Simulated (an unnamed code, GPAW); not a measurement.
**Energy-loss spectra of SnSe2 (model structure) at finite momentum**

What would EELS show for SnSe2 (model structure) at finite q? The cell was made here by substitution or stacking, whether or not such a phase is known. The cell is first relaxed with the unnamed code.

Calculated with GPAW 26.7.0; DFT, revPBE, plane-wave PAW (GPAW data sets), scalar-relativistic, RPA, finite momentum transfer.

## Step 1: The starting structure

The cell holds 3 atoms: 1 Sn and 2 Se. Cell: a = 3.369 Å, b = 3.369 Å, c = 29.639 Å, α = 90.0°, β = 90.0°, γ = 120.0°. All Ti replaced by Sn in a single layer of TiSe2. Vacuum lies along c. The height across the vacuum is the one that the program set for its solve, not the one typed.

## Step 2: Relaxation

Spectra hang on bond lengths, so the cell is first brought to its minimum.

This step: DFT, revPBE, plane-wave PAW, default files, scalar-relativistic, relaxation (unnamed code).

Input file input.yaml:

```yaml
crystal:
  lattice:
    - [3.3689240015, 0.0, 0.0]
    - [-1.6844620007, 2.9175737687, 0.0]
    - [0.0, 0.0, 19.0644416]
  atoms:
    - { symbol: Sn, position: [0.3333333333, 0.6666666667, 0.5] }
    - { symbol: Se, position: [0.0, 0.0, 0.5765731] }
    - { symbol: Se, position: [0.6666666667, 0.3333333333, 0.4234269] }
  periodic: [true, true, false]
kpoints:
  mp_grid: { grid: [8, 8, 1] }
scf:
  occupations: { method: fermi_dirac, width: 0.05 }
hamiltonian:
  xc: revpbe
output:
  forces: true
  stress: true
  write_density: true
  write_potential: true
  elf: true
  volumetric_format: npy
relax:
  f_tol: 0.02
  max_steps: 50
  cell: {}
```

Command:

```bash
dft run input.yaml --threads 1 --pin off --max-ram 4096MiB --backend cpu --events-out ev --progress --plain --runs-dir out
```

Numbers of over 12 decimals in the logs are rounded to 6 here.

What it wrote:

```text
[...]
F+E_penalty+E_count = -16978.17975863 eV   max|allowed force component| = 3.459e-5 eV/Å   (the final SCF, on the basis selected at the relaxed cell)
  cell:  # Å, volume = 390.7596 Å³
    - [3.901715, -3.3432953620274856e-11, 0]
    - [-1.950858, 3.378985, 0]
    - [0, 0, 29.639294]
  atoms:
    - { symbol: Sn, position: [0.333333, 0.666667, 0.321608] }
    - { symbol: Se, position: [4.32487175224831e-18, 8.649743504599331e-19, 0.375462] }
    - { symbol: Se, position: [0.666667, 0.333333, 0.267753] }
[key lines of the parts left out:]
SCF converged after 7 iterations
Free energy (F): -16978.179759 eV
Fermi energy:    -5.574726 eV
P = ½ c Tr σ = 0.0018 N/m
```

Wall time 45 s (1 thread of Intel Xeon 6975P-C (Granite Rapids), shared host); peak memory 0.64 GiB.

With the open boundary the program solves in a cell lengthened to 29.6 Å along the normal; volumes below are of that cell.

Step by step:

| step | energy less that of the first step (eV) | largest force component (eV/Å) | volume (Å³) |
| --- | --- | --- | --- |
| 1 | 0.0000 | 5.4094 | 291.33 |
| 2 | -1.8012 | 1.2729 | 302.80 |
| 3 | -2.6102 | 0.6539 | 332.98 |
| 4 | -2.9831 | 0.1713 | 364.03 |
| 5 | -3.0500 | 0.0286 | 382.79 |
| 6 | -3.0526 | 0.0015 | 387.55 |
| 7* | -3.0687 | 0.0027 | 387.55 |
| 8 | -3.0696 | 0.0061 | 390.18 |
| 9 | -3.0696 | 0.0000 | 390.76 |
| 10* | -3.0697 | 0.0000 | 390.76 |

Relaxation steps marked * repeat the geometry before them on a plane-wave basis chosen anew for their cell, so energy and pressure can jump there.

The run keeps the 12 symmetry operations that it works with, so distortions that break them were not tested.

| cell as run | before | after | change |
| --- | --- | --- | --- |
| a (Å) | 3.369 | 3.902 | +15.8 % |
| b (Å) | 3.369 | 3.902 | +15.8 % |

The atoms that moved most (Å, along periodic axes as changes of fractional coordinates times the final cell, across vacuum about the mean position):

| atom | dx | dy | dz | length |
| --- | --- | --- | --- | --- |
| Se2 | 0.000 | 0.000 | 0.136 | 0.136 |
| Se3 | 0.000 | 0.000 | -0.136 | 0.136 |

The relaxed structure:

```
Sn Se
1.0
     3.90172    0.00000    0.00000
    -1.95086    3.37898    0.00000
     0.00000    0.00000   29.63929
Sn Se
1 2
Direct
  0.33333 0.66667 0.32161
  0.00000 0.00000 0.37546
  0.66667 0.33333 0.26775
```

The relaxation ends with a largest force component of 3.5e-5 eV/Å.

## Step 3: Ground state

The self-consistent density comes first; it also tells whether there is a gap, which decides the occupations and the need for a Drude term.

This step: DFT, revPBE, plane-wave PAW (GPAW data sets), scalar-relativistic, ground state (GPAW 26.7.0).

The cell differs from the one that the last finished run ended in (c 29.639 → 19.064 Å).

Input file gs.py:

```python
from ase import Atoms
from ase.dft.bandgap import bandgap
from gpaw import GPAW, PW, FermiDirac

atoms = Atoms(['Sn', 'Se', 'Se'],
              cell=[[3.901715301215, 0.000000000000, 0.000000000000],
                    [-1.950857650608, 3.378984569187, 0.000000000000],
                    [0.000000000000, 0.000000000000, 19.064441600000]],
              scaled_positions=[[0.333333333333, 0.666666666667, 0.500000000000],
                                [0.000000000000, 0.000000000000, 0.583726985900],
                                [0.666666666667, 0.333333333333, 0.416273014100]],
              pbc=[True, True, False])
atoms.calc = GPAW(mode=PW(400), xc='revPBE', kpts={'size': (7, 7, 1), 'gamma': True},
                  occupations=FermiDirac(0.05), maxiter=150, txt='gs.txt')
print('energy (eV)', atoms.get_potential_energy())
print('Fermi level (eV)', atoms.calc.get_fermi_level())
print('valence electrons', atoms.calc.get_number_of_electrons())
print('gap (eV)', bandgap(atoms.calc, output=None)[0])
print('direct gap (eV)', bandgap(atoms.calc, direct=True, output=None)[0])
atoms.calc.write('gs.gpw')
```

Command:

```bash
OMP_NUM_THREADS=1 python gs.py
```

What it wrote:

```text
__  _  _
 | _ |_)|_||  |
 |__||  | ||/\| - 26.7.0

Versions:
  Python: 3.12.14
  ASE:    3.29.0
  Numpy:  2.5.5
  Scipy:  1.18.1
  Libxc:  7.0.0

Input parameters:
  mode=PW(ecut=400.0),
  kpts=MonkhorstPack(size=(7, 7, 1), gamma=True),
  maxiter=150,
  occupations=Occupations(name='fermi-dirac', width=0.05, fixmagmom=False),
  xc=XC(name='revPBE')

Diagonalizing LCAO Hamiltonian
Converting LCAO to pw mode

       Se
[...]
|         15 |         1.935 |     0.000 |
|         16 |         1.935 |     0.000 |

Gap: 0.939 eV
Transition (v -> c):
  (s=0, k=1, n=12, [0.14, 0.00, 0.00]) -> (s=0, k=5, n=13, [0.43, 0.00, 0.00])
Direct/indirect transitions are different
Direct gap: 1.207 eV
Transition at: (s=0, k=5, n=12, [0.43, 0.00, 0.00])
vacuum-level: 3.402  # V

--- standard output ---
energy (eV) -11.140826
Fermi level (eV) -2.150082
valence electrons 26.0
gap (eV) 0.938832
direct gap (eV) 1.207264
[key lines of the parts left out:]
Converged in 10 steps
Free energy:     -11.140837
dipole moment: (-8.102181, -11.893412, 0.000151)  # |e|*Ang
```

Read-outs, printed or worked out from the files:

| Quantity | Value |
| --- | --- |
| energy | -11.14 eV |
| Fermi energy | -2.150 eV |
| gap on the k-mesh | 0.9388 eV |
| direct gap on the mesh | 1.207 eV |
| electrons | 26 |

There is a gap, 0.94 eV on this mesh (points off the mesh can give less).

## Step 4: Bands for the response

At the fixed density, many empty bands are solved on the mesh of the response, since the spectrum sums over them.

This step: DFT, revPBE, plane-wave PAW (GPAW data sets), scalar-relativistic, bands at fixed density (GPAW 26.7.0).

Input file nscf.py:

```python
from ase.dft.bandgap import bandgap
from gpaw import GPAW, FermiDirac

calc = GPAW('gs.gpw').fixed_density(kpts={'size': (18, 18, 1), 'gamma': True}, nbands=59, convergence={'bands': 53},
                                    occupations=FermiDirac(0.001), txt='nscf.txt')
print('gap (eV)', bandgap(calc, output=None)[0])
print('direct gap (eV)', bandgap(calc, direct=True, output=None)[0])
print('top band over the Fermi level (eV)', min(calc.get_eigenvalues(kpt=k)[52] for k in range(len(calc.get_ibz_k_points()))) - calc.get_fermi_level())
calc.write('full.gpw', mode='all')
```

Command:

```bash
OMP_NUM_THREADS=1 python nscf.py
```

What it wrote:

```text
Diagonalizing LCAO Hamiltonian
Converting LCAO to pw mode
convergence criteria:
- Maximum integral of absolute [eigenst]ate change: 4e-08 eV^2 / valence electron
maximum number of iterations: 150

SCF iterations
|iter     |      energy | eigst |  dens |
|iter:   1||             | +3.50 |       |
|iter:   2||             | +2.11 |       |
|iter:   3||             | +1.19 |       |
[...]
|iter:  13||             | -6.80 |       |
|iter:  14||             | -7.37 |       |
|iter:  15||             | -7.60c|       |
SCF steps: 15
  __  _  _
 | _ |_)|_||  |
 |__||  | ||/\| - 26.7.0

Versions:
  Python: 3.12.14
  ASE:    3.29.0
  Numpy:  2.5.5
  Scipy:  1.18.1
  Libxc:  7.0.0

Input parameters:
  mode=PW(ecut=400.0),
  convergence={'bands': 53},
  gpts=array([18, 18, 90]),
  kpts=MonkhorstPack(size=(18, 18, 1), gamma=True),
  maxiter=150,
  nbands=59,
  occupations=Occupations(name='fermi-dirac', width=0.001, fixmagmom=False),
  parallel={},
  xc=XC(name='revPBE')

--- standard output ---
gap (eV) 0.852011
direct gap (eV) 1.138364
top band over the Fermi level (eV) 18.096820
```

Read-outs, printed or worked out from the files:

| Property | Result |
| --- | --- |
| gap on the k-mesh | 0.8520 eV |
| direct gap on the mesh | 1.138 eV |

## Step 5: Loss at finite momentum

The inverse dielectric function at finite momentum is what electrons and inelastic X-rays measure.

This step: DFT, revPBE, plane-wave PAW (GPAW data sets), scalar-relativistic, RPA, finite momentum transfer (GPAW 26.7.0).

Input file eels.py:

```python
import numpy as np
from gpaw.response.df import DielectricFunction

df = DielectricFunction('full.gpw', frequencies={'type': 'nonlinear', 'domega0': 0.03, 'omega2': 8},
                        ecut=30,
                        eta=0.1,
                        nbands=53,
                        truncation='2D',
                        txt='df.txt')
for i, q_c in enumerate([[0.0000000000, 0.0555555556, 0.0000000000], [0.0000000000, 0.1111111111, 0.0000000000], [0.0000000000, 0.2222222222, 0.0000000000], [0.0000000000, 0.3333333333, 0.0000000000], [0.0000000000, 0.5000000000, 0.0000000000]]):
    df.get_eels_spectrum(xc='RPA', q_c=np.array(q_c), filename=f'eels_{i}.csv')
```

Command:

```bash
OMP_NUM_THREADS=1 python eels.py
```

What it wrote:

```text
Using integrator: PointIntegrator
NonLinearFrequencyDescriptor(from 0.000 to 41.402 eV, 440 points)
Nonperiodic BCs:  [False False  True]
Using integrator: PointIntegrator
NonLinearFrequencyDescriptor(from 0.000 to 41.402 eV, 440 points)
Nonperiodic BCs:  [False False  True]

Calculating chi0 body with:
    Ground state adapter containing:
    Number of spins: 1
    Number of kpoints: 324
    Number of irreducible kpoints: 37
    Number of completely occupied states: 13
    Number of partially occupied states: 13

    Linear response parametrization:
    q_c: [0.0, 0.0555555556, 0.0]
    Number of frequency points: 440
    Planewave cutoff: 30.0
    Number of bands: 53
    Number of planewaves: 95
    Broadening (eta): 0.1

Integrating chi0 body.

Symmetries of q_c:
    Direct symmetries (Uq -> q): 2
    Indirect symmetries (TUq -> q): 0
In total 2 allowed symmetries.

171 groups of equivalent kpoints. 47.222222% reduction.

Integral kind: spectral function
```

This step gave:

| Item | Value |
| --- | --- |
| centre of weight of the strongest loss peak in the window | 7.250 eV |

The loss function −Im 1/ε(q,E) has structure finer than the step of the table below, so its rows give means over 0.5 eV, whole bins alone (the curve runs from 0 to 18.0 eV). Peaks (eV: height): q = 0.10 Å⁻¹ 7.32: 2.28, 9.55: 1.56; q = 0.21 Å⁻¹ 7.44: 1.03, 10.31: 0.963, 12.10: 0.910; q = 0.41 Å⁻¹ 7.91: 0.507, 15.93: 0.651; q = 0.62 Å⁻¹ 8.21: 0.341, 16.44: 0.504; q = 0.93 Å⁻¹ 3.10: 0.0623, 9.35: 0.192.

The momentum lies along (0.00, 1.00, 0.00); shown as far as the bands summed reach, 18 eV; for a sheet the height is as the program scales it; sum at mesh points, not converged in k. Table of loss function −Im 1/ε(q,E) by energy loss; means over each step:

| energy loss (eV) | q = 0.10 Å⁻¹ | q = 0.21 Å⁻¹ | q = 0.41 Å⁻¹ | q = 0.62 Å⁻¹ | q = 0.93 Å⁻¹ |
| --- | --- | --- | --- | --- | --- |
| 0.5 | 0.00285 | 0.00128 | 6.6e-4 | 5.2e-4 | 4.1e-4 |
| 1.0 | 0.00885 | 0.00362 | 0.00179 | 0.00142 | 0.00143 |
| 1.5 | 0.0365 | 0.0139 | 0.00631 | 0.00594 | 0.00512 |
| 2.0 | 0.0764 | 0.0328 | 0.0162 | 0.0154 | 0.0121 |
| 2.5 | 0.132 | 0.0593 | 0.0391 | 0.0295 | 0.0200 |
| 3.0 | 0.147 | 0.0697 | 0.0465 | 0.0423 | 0.0398 |
| 3.5 | 0.276 | 0.0967 | 0.0361 | 0.0314 | 0.0256 |
| 4.0 | 0.310 | 0.123 | 0.0513 | 0.0338 | 0.0192 |
| 4.5 | 0.317 | 0.117 | 0.0573 | 0.0340 | 0.0201 |
| 5.0 | 0.565 | 0.186 | 0.0609 | 0.0567 | 0.0347 |
| 5.5 | 0.647 | 0.267 | 0.0960 | 0.0630 | 0.0564 |
| 6.0 | 0.637 | 0.250 | 0.116 | 0.0679 | 0.0803 |
| 6.5 | 0.905 | 0.327 | 0.152 | 0.106 | 0.106 |
| 7.0 | 1.69 | 0.577 | 0.233 | 0.168 | 0.115 |
| 7.5 | 1.79 | 0.991 | 0.445 | 0.271 | 0.138 |
| 8.0 | 0.876 | 0.693 | 0.489 | 0.307 | 0.145 |
| 8.5 | 0.962 | 0.537 | 0.343 | 0.283 | 0.124 |
| 9.0 | 1.25 | 0.654 | 0.307 | 0.223 | 0.134 |
| 9.5 | 1.47 | 0.782 | 0.354 | 0.196 | 0.177 |
| 10.0 | 1.36 | 0.924 | 0.340 | 0.183 | 0.144 |
| 10.5 | 0.999 | 0.879 | 0.381 | 0.205 | 0.138 |
| 11.0 | 0.926 | 0.816 | 0.389 | 0.257 | 0.157 |
| 11.5 | 0.918 | 0.840 | 0.442 | 0.271 | 0.174 |
| 12.0 | 0.790 | 0.880 | 0.453 | 0.275 | 0.190 |
| 12.5 | 0.716 | 0.872 | 0.519 | 0.305 | 0.184 |
| 13.0 | 0.546 | 0.797 | 0.556 | 0.317 | 0.166 |
| 13.5 | 0.508 | 0.662 | 0.537 | 0.346 | 0.170 |
| 14.0 | 0.504 | 0.676 | 0.559 | 0.350 | 0.200 |
| 14.5 | 0.470 | 0.652 | 0.588 | 0.382 | 0.211 |
| 15.0 | 0.441 | 0.612 | 0.628 | 0.402 | 0.210 |
| 15.5 | 0.389 | 0.567 | 0.606 | 0.437 | 0.214 |
| 16.0 | 0.299 | 0.488 | 0.639 | 0.486 | 0.228 |
| 16.5 | 0.224 | 0.355 | 0.558 | 0.495 | 0.258 |
| 17.0 | 0.196 | 0.299 | 0.475 | 0.459 | 0.281 |
| 17.5 | 0.211 | 0.296 | 0.450 | 0.455 | 0.301 |

## Step 6: Results

| Item | Value |
| --- | --- |
| centre of weight of the strongest loss peak in the window (loss at finite momentum, q = 0.10 per Å) | 7.25 eV |

At q = 0.10 Å⁻¹ the loss function has distinct maxima near 7.3 eV, 9.5 eV and 10.9 eV. Heights and fine structure depend on the k-mesh and the broadening typed. The window ends at 18 eV, and stronger loss can lie above it. Excitons are missing, and the revPBE gap sets the onset of loss too low as a rule.

[Machine, clock and banner lines and Python warnings are left out of the logs.]

[Logs are printed without paths, hosts, clocks, repeated set-up lines and the standing remarks that a program may print on its own settings, such as how far it seeks lower states.]

[Hosts, paths, dates, database ids (printed as entryN), source tags and the programs' standing remarks are cut or masked in the printed files.]
